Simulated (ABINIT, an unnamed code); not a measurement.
# Ca2H6Os (Fm-3m): one start, several treatments of the self-energy, part 2 of 2

How much does the gap of Ca2H6Os (Fm-3m) depend on the approximation to the self-energy?

ABINIT 10.8.3.22 (patched build); PBEsol and many-body steps on it, plane waves. Known limits of the many-body steps: not at the basis limit; no spin polarisation; d states lean on the start; no spin-orbit coupling; coarse k mesh.

So far. Step 5 (G0W0, von der Linden-Horsch plasmon pole): Against G0W0 in ABINIT (2×2×2 mesh, 83 bands, screening to 114.3 eV, Godby-Needs plasmon pole), the gap moves by +0.064 eV. Step 6 (G0W0, Engel-Farid plasmon pole): Against G0W0 in ABINIT (2×2×2 mesh, 83 bands, screening to 114.3 eV, Godby-Needs plasmon pole), the gap moves by +0.040 eV.

## (7) One-shot COHSEX

This step: one-shot COHSEX on PBEsol, plane waves, norm-conserving pseudopotentials.

Contents of run.abi:

```
acell 3*1.0 Angstrom
rprim 
  0.000000000000 3.614821300000 3.614821300000
  3.614821300000 0.000000000000 3.614821300000
  3.614821300000 3.614821300000 0.000000000000
ntypat 3
znucl 20 1 76
natom 9
typat 1 1 2 2 2 2 2 2 3
xred 
  0.250000000000 0.250000000000 0.250000000000
  0.750000000000 0.750000000000 0.750000000000
  0.762819760000 0.237180240000 0.237180240000
  0.237180240000 0.762819760000 0.762819760000
  0.237180240000 0.762819760000 0.237180240000
  0.762819760000 0.237180240000 0.762819760000
  0.237180240000 0.237180240000 0.762819760000
  0.762819760000 0.762819760000 0.237180240000
  0.000000000000 0.000000000000 0.000000000000
pp_dirpath "pseudos"
pseudos "Ca.upf, H.upf, Os.upf"
ecut 33
ngkpt 2 2 2
nshiftk 1
shiftk 0 0 0
kptopt 1
chksymbreak 0
istwfk *1
occopt 1
irdwfk 1
optdriver 4
nband 83
gwcalctyp 7
ecutsigx 33
symsigma 1
nkptgw 2
kptgw 
  0.5000000000 0.5000000000 0.0000000000
  0.0000000000 0.0000000000 0.0000000000
bdgw 
  20 23
  19 23
ecuteps 4.2
irdscr 1
indata_prefix "in"
outdata_prefix "out"
tmpdata_prefix "tmp"
```

The run is started by

```sh
abinit run.abi > log
```

Numbers of over 12 decimals in the logs are rounded to 6 here.

What it wrote:

```text
.Version 10.8.3.22 of ABINIT. v10.8.2 released Aug 2026.

 Symmetries : space group Fm -3 m (#225); Bravais cF (face-center cubic)
[... echo of the input left out ...]
== DATASET  1 ==================================================================
-   mpi_nproc: 1, omp_nthreads: -1 (-1 if OMP is not activated)

--- !DatasetInfo
iteration_state: {dtset: 1, }
dimensions: {natom: 9, nkpt: 3, mband: 83, nsppol: 1, nspinor: 1, nspden: 1, mpw: 5817, }
cutoff_energies: {ecut:  33.0, pawecutdg:  -1.0, }
[...]
Band     E0 <VxcDFT>   SigX SigC(E0)      Z dSigC/dE  Sig(E)    E-E0       E
[...]
22   8.990 -14.735  -8.063  -5.811   1.000   0.000 -13.874   0.861   9.851
       23   8.990 -14.735  -8.063  -5.811   1.000   0.000 -13.874   0.861   9.851

== END DATASET(S) ==============================================================
================================================================================

 -outvars: echo values of variables after computation  --------
           etotal      0.0000000000E+00
            nband          83
             nkpt           3
          spgroup         225
 [... the other variables as echoed above ...]

 Calculation completed.
```

This step gave:

* quasiparticle gap on the points computed: 4.52 eV
* starting gap on the mesh: 2.604 eV
* k of the valence top: 0.5, 0.5, 0
* k of the conduction bottom: 0.5, 0.5, 0
* least direct quasiparticle gap on the computed points: 4.52 eV

Against G0W0 in ABINIT (2×2×2 mesh, 83 bands, screening to 114.3 eV, Godby-Needs plasmon pole), the gap moves by +0.686 eV.

## (8) One-shot Hartree-Fock

This step: one-shot Hartree-Fock on PBEsol, plane waves, norm-conserving pseudopotentials.

run.abi, as its differences from that of step 7:

```diff
@@ -31,4 +31,4 @@
 optdriver 4
-nband 83
-gwcalctyp 7
+nband 25
+gwcalctyp 5
 ecutsigx 33
@@ -42,4 +42,3 @@
   19 23
-ecuteps 4.2
-irdscr 1
+ixc_sigma 40
 indata_prefix "in"
```

The run is started by

```sh
abinit run.abi > log
```

What it wrote:

```text
.Version 10.8.3.22 of ABINIT. v10.8.2 released Aug 2026.

 Symmetries : space group Fm -3 m (#225); Bravais cF (face-center cubic)
[... echo of the input left out ...]
== DATASET  1 ==================================================================
-   mpi_nproc: 1, omp_nthreads: -1 (-1 if OMP is not activated)

--- !DatasetInfo
iteration_state: {dtset: 1, }
dimensions: {natom: 9, nkpt: 3, mband: 25, nsppol: 1, nspinor: 1, nspden: 1, mpw: 5817, }
cutoff_energies: {ecut:  33.0, pawecutdg:  -1.0, }
[...]
Band     E0 <VxcDFT>   SigX SigC(E0)      Z dSigC/dE  Sig(E)    E-E0       E
[...]
22   8.990 -14.735  -8.063   0.000   1.000   0.000  -8.063   6.672  15.662
       23   8.990 -14.735  -8.063   0.000   1.000   0.000  -8.063   6.672  15.662

== END DATASET(S) ==============================================================
================================================================================

 -outvars: echo values of variables after computation  --------
           etotal      0.0000000000E+00
            nband          25
             nkpt           3
          spgroup         225
 [... the other variables as echoed above ...]

 Calculation completed.
```

This step gave:

| Item | Value |
| --- | --- |
| quasiparticle gap on the points computed | 10.28 eV |
| starting gap on the mesh | 2.604 eV |
| k of the valence top | 0.5, 0.5, 0 |
| k of the conduction bottom | 0.5, 0.5, 0 |
| least direct quasiparticle gap on the computed points | 10.28 eV |

Against G0W0 in ABINIT (2×2×2 mesh, 83 bands, screening to 114.3 eV, Godby-Needs plasmon pole), the gap moves by +6.442 eV.

## (9) Screening, 2×2×2 mesh, 83 bands, screening to 114.3 eV

This step: RPA screening on PBEsol, plane waves, norm-conserving pseudopotentials.

run.abi, as its differences from that of step 8:

```diff
@@ -30,15 +30,14 @@
 irdwfk 1
-optdriver 4
-nband 25
-gwcalctyp 5
-ecutsigx 33
-symsigma 1
-nkptgw 2
-kptgw 
-  0.5000000000 0.5000000000 0.0000000000
-  0.0000000000 0.0000000000 0.0000000000
-bdgw 
-  20 23
-  19 23
-ixc_sigma 40
+optdriver 3
+nband 83
+ecuteps 4.2
+inclvkb 2
+awtr 1
+symchi 1
+gwcalctyp 2
+nfreqre 16
+freqremax 40 eV
+nfreqim 8
+spmeth 1
+nomegasf 120
 indata_prefix "in"
```

The run is started by

```sh
abinit run.abi > log
```

What it wrote:

```text
.Version 10.8.3.22 of ABINIT. v10.8.2 released Aug 2026.

 Symmetries : space group Fm -3 m (#225); Bravais cF (face-center cubic)
[... echo of the input left out ...]
== DATASET  1 ==================================================================
-   mpi_nproc: 1, omp_nthreads: -1 (-1 if OMP is not activated)

--- !DatasetInfo
iteration_state: {dtset: 1, }
dimensions: {natom: 9, nkpt: 3, mband: 83, nsppol: 1, nspinor: 1, nspden: 1, mpw: 5817, }
cutoff_energies: {ecut:  33.0, pawecutdg:  -1.0, }
electrons: {nelect:   4.20000000E+01, charge:   0.00000000E+00, occopt:   1.00000000E+00, tsmear:   1.00000000E-02, }

 SCREENING: Calculation of the susceptibility and dielectric matrices

 Based on a program developped by R.W. Godby, V. Olevano, G. Onida, and L. Reining.
 Incorporated in ABINIT by V. Olevano, G.-M. Rignanese, and M. Torrent.
.Using double precision arithmetic ; gwpc =  8

[... cell and pseudopotentials left out ...]
--------------------------------------------------------------------------------

 ==== K-mesh for the wavefunctions ====
 Number of points in the irreducible wedge :     3
[... list of points left out ...]
 Together with 48 symmetry operations and time-reversal symmetry
 yields     8 points in the full Brillouin Zone.

 ==== Q-mesh for the screening function ====
 Number of points in the irreducible wedge :     3
[... list of points left out ...]
 Together with 48 symmetry operations and time-reversal symmetry
 yields     8 points in the full Brillouin Zone.

 setmesh: FFT mesh size selected  =    36x   36x   36
          total number of points  =        46656

 vcoul_init : cutoff-mode = AUXILIARY_FUNCTION
 q-points for optical limit:   1
     1)      0.000010    0.000020    0.000030

- screening: taking advantage of time-reversal symmetry
- Maximum band index for partially occupied states nbvw = 21
- Remaining bands to be divided among processors   nbcw = 62
- Number of bands treated by each node ~62

 Number of electrons calculated from density =   42.0000; Expected =   42.0000
 average of density, n =  0.065881
 r_s =    1.5360
 omega_plasma =   24.7592 [eV]

 calculating chi0 at frequencies [eV] :
  1    0.000000E+00    0.000000E+00
  2    2.666667E+00    0.000000E+00
  3    5.333333E+00    0.000000E+00
[...]
23    0.000000E+00    6.305739E+01
 24    0.000000E+00    8.878549E+01

--------------------------------------------------------------------------------
  q-point number  1        q = ( 0.000000, 0.000000, 0.000000) [r.l.u.]
--------------------------------------------------------------------------------
[... chi0 elements left out ...]
  [... further frequencies ...]

 No. of calculated frequencies >  15, stop printing
 For q-point:  0.000010 0.000020 0.000030
  dielectric constant =   4.7583
  dielectric constant without local fields =   5.7655

  Average fulfillment of the sum rule on Im[epsilon] for q-point    1 :     53.43  [%]
[... wings left out ...]
  q-point number  2        q = ( 0.500000, 0.000000, 0.000000) [r.l.u.]
--------------------------------------------------------------------------------
[... chi0 elements left out ...]
  [... further frequencies ...]

 No. of calculated frequencies >  15, stop printing
  Average fulfillment of the sum rule on Im[epsilon] for q-point    2 :     61.84  [%]

 [... 1 further q-points ...]
```

Numbers from this step:

- ε∞ with local fields, on this mesh, along the program's q direction: 4.758
- the same without local fields: 5.766
- plasma frequency: 24.76 eV
- plane waves in the screening matrix: 259

## (10) G0W0, contour deformation

This step: G0W0 on PBEsol, plane waves, norm-conserving pseudopotentials.

run.abi, as its differences from that of step 9:

```diff
@@ -30,14 +30,16 @@
 irdwfk 1
-optdriver 3
+optdriver 4
 nband 83
+gwcalctyp 2
+ecutsigx 33
+symsigma 1
+nkptgw 2
+kptgw 
+  0.5000000000 0.5000000000 0.0000000000
+  0.0000000000 0.0000000000 0.0000000000
+bdgw 
+  20 23
+  19 23
 ecuteps 4.2
-inclvkb 2
-awtr 1
-symchi 1
-gwcalctyp 2
-nfreqre 16
-freqremax 40 eV
-nfreqim 8
-spmeth 1
-nomegasf 120
+irdscr 1
 indata_prefix "in"
```

The run is started by

```sh
abinit run.abi > log
```

What it wrote:

```text
.Version 10.8.3.22 of ABINIT. v10.8.2 released Aug 2026.

 Symmetries : space group Fm -3 m (#225); Bravais cF (face-center cubic)
[... echo of the input left out ...]
== DATASET  1 ==================================================================
-   mpi_nproc: 1, omp_nthreads: -1 (-1 if OMP is not activated)

--- !DatasetInfo
iteration_state: {dtset: 1, }
dimensions: {natom: 9, nkpt: 3, mband: 83, nsppol: 1, nspinor: 1, nspden: 1, mpw: 5817, }
cutoff_energies: {ecut:  33.0, pawecutdg:  -1.0, }
[...]
Band     E0 <VxcDFT>   SigX SigC(E0)      Z dSigC/dE  Sig(E)    E-E0       E
[...]
23   8.990 -14.735  -8.063  -3.758   0.782  -0.278 -12.455   2.280  11.270
       23   0.000   0.000   0.000   0.004   0.000   0.000   0.003   0.003   0.003

== END DATASET(S) ==============================================================
================================================================================

 -outvars: echo values of variables after computation  --------
           etotal      0.0000000000E+00
            nband          83
             nkpt           3
          spgroup         225
 [... the other variables as echoed above ...]

 Calculation completed.
```

Numbers from this step:

| Item | Value |
| --- | --- |
| G0W0 gap on the points computed | 3.796 eV |
| starting gap on the mesh | 2.604 eV |
| k of the valence top | 0.5, 0.5, 0 |
| k of the conduction bottom | 0.5, 0.5, 0 |
| least direct G0W0 gap on the computed points | 3.796 eV |

Against G0W0 in ABINIT (2×2×2 mesh, 83 bands, screening to 114.3 eV, Godby-Needs plasmon pole), the gap moves by −0.038 eV.

## (11) The runs together

```csv
run,mesh,bands,screening cutoff (eV),DFT gap (eV),gap on the mesh (eV),direct (eV),ε∞ used
"G0W0, Godby-Needs plasmon pole",2×2×2,83,114.3,2.604,3.834,3.834,4.73
"G0W0, von der Linden-Horsch plasmon pole",2×2×2,83,114.3,2.604,3.898,3.898,4.73
"G0W0, Engel-Farid plasmon pole",2×2×2,83,114.3,2.604,3.874,3.874,4.73
one-shot COHSEX,2×2×2,83,114.3,2.604,4.520,4.520,4.73
one-shot Hartree-Fock,2×2×2,-,-,2.604,10.276,10.276,-
"G0W0, contour deformation",2×2×2,83,114.3,2.604,3.796,3.796,4.76
```

## (12) Results

```
G0W0, Godby-Needs plasmon pole           : 3.834 eV
G0W0, von der Linden-Horsch plasmon pole : 3.898 eV
G0W0, Engel-Farid plasmon pole           : 3.874 eV
one-shot COHSEX                          : 4.520 eV
one-shot Hartree-Fock                    : 10.276 eV
G0W0, contour deformation                : 3.796 eV
known limits                             : not at the basis limit; no spin polarisation; d states lean on the start; no spin-orbit coupling; coarse k mesh
```

In words: G0W0, von der Linden-Horsch plasmon pole: +0.064 eV against G0W0, Godby-Needs plasmon pole. G0W0, Engel-Farid plasmon pole: +0.040 eV against G0W0, Godby-Needs plasmon pole. One-shot COHSEX: +0.686 eV against G0W0, Godby-Needs plasmon pole. One-shot Hartree-Fock: +6.442 eV against G0W0, Godby-Needs plasmon pole. G0W0, contour deformation: −0.038 eV against G0W0, Godby-Needs plasmon pole. Bare exchange alone opens the gap to 10.28 eV; against G0W0, correlation takes back 6.44 eV. Static COHSEX lies above G0W0: it lacks the factor Z and overstates the Coulomb hole of the filled states. Bands and cutoff are finite, so the gap is not at the basis limit. The miss can reach some tenths of an eV and take either sign; the mesh is an error of its own. In the G0W0 runs levels were corrected at 2 k points alone, so a gap called «on the mesh» is the least over those, and an edge elsewhere would be missed. The 2×2×2 mesh is coarse for this cell, which bears on the long-range parts of exchange and screening. The runs have no spin polarisation. For a closed low-spin shell that is the natural state; where a d or f shell is open it is a constraint, and the gap is then not the crystal's own. With d states at the gap, one-shot GW leans hard on its start. The many-body steps are scalar-relativistic: spin-orbit coupling is not in them.

[Paths, hosts, dates, memory and timing lines, banners, echoed tables and standing remarks are left out of the program output.]

[Logs are printed without paths, hosts, clocks, repeated set-up lines and the standing remarks that a program may print on its own settings, such as how far it seeks lower states.]

[Runs of the session that timed out or met a known fault of the program may be left out.]

[Hosts, paths, dates, database ids (printed as entryN), source tags and the programs' standing remarks are cut or masked in the printed files.]

[G0W0 gaps are taken among the corrected bands and points alone; a level outside them can change the order at an edge.]

[Where the unnamed code stands beside ABINIT at settings called matched, ABINIT's density can come from a denser mesh and the files from another edition; pairs whose starting gaps differed by over 0.03 eV were left out, so agreement reads better than it is.]
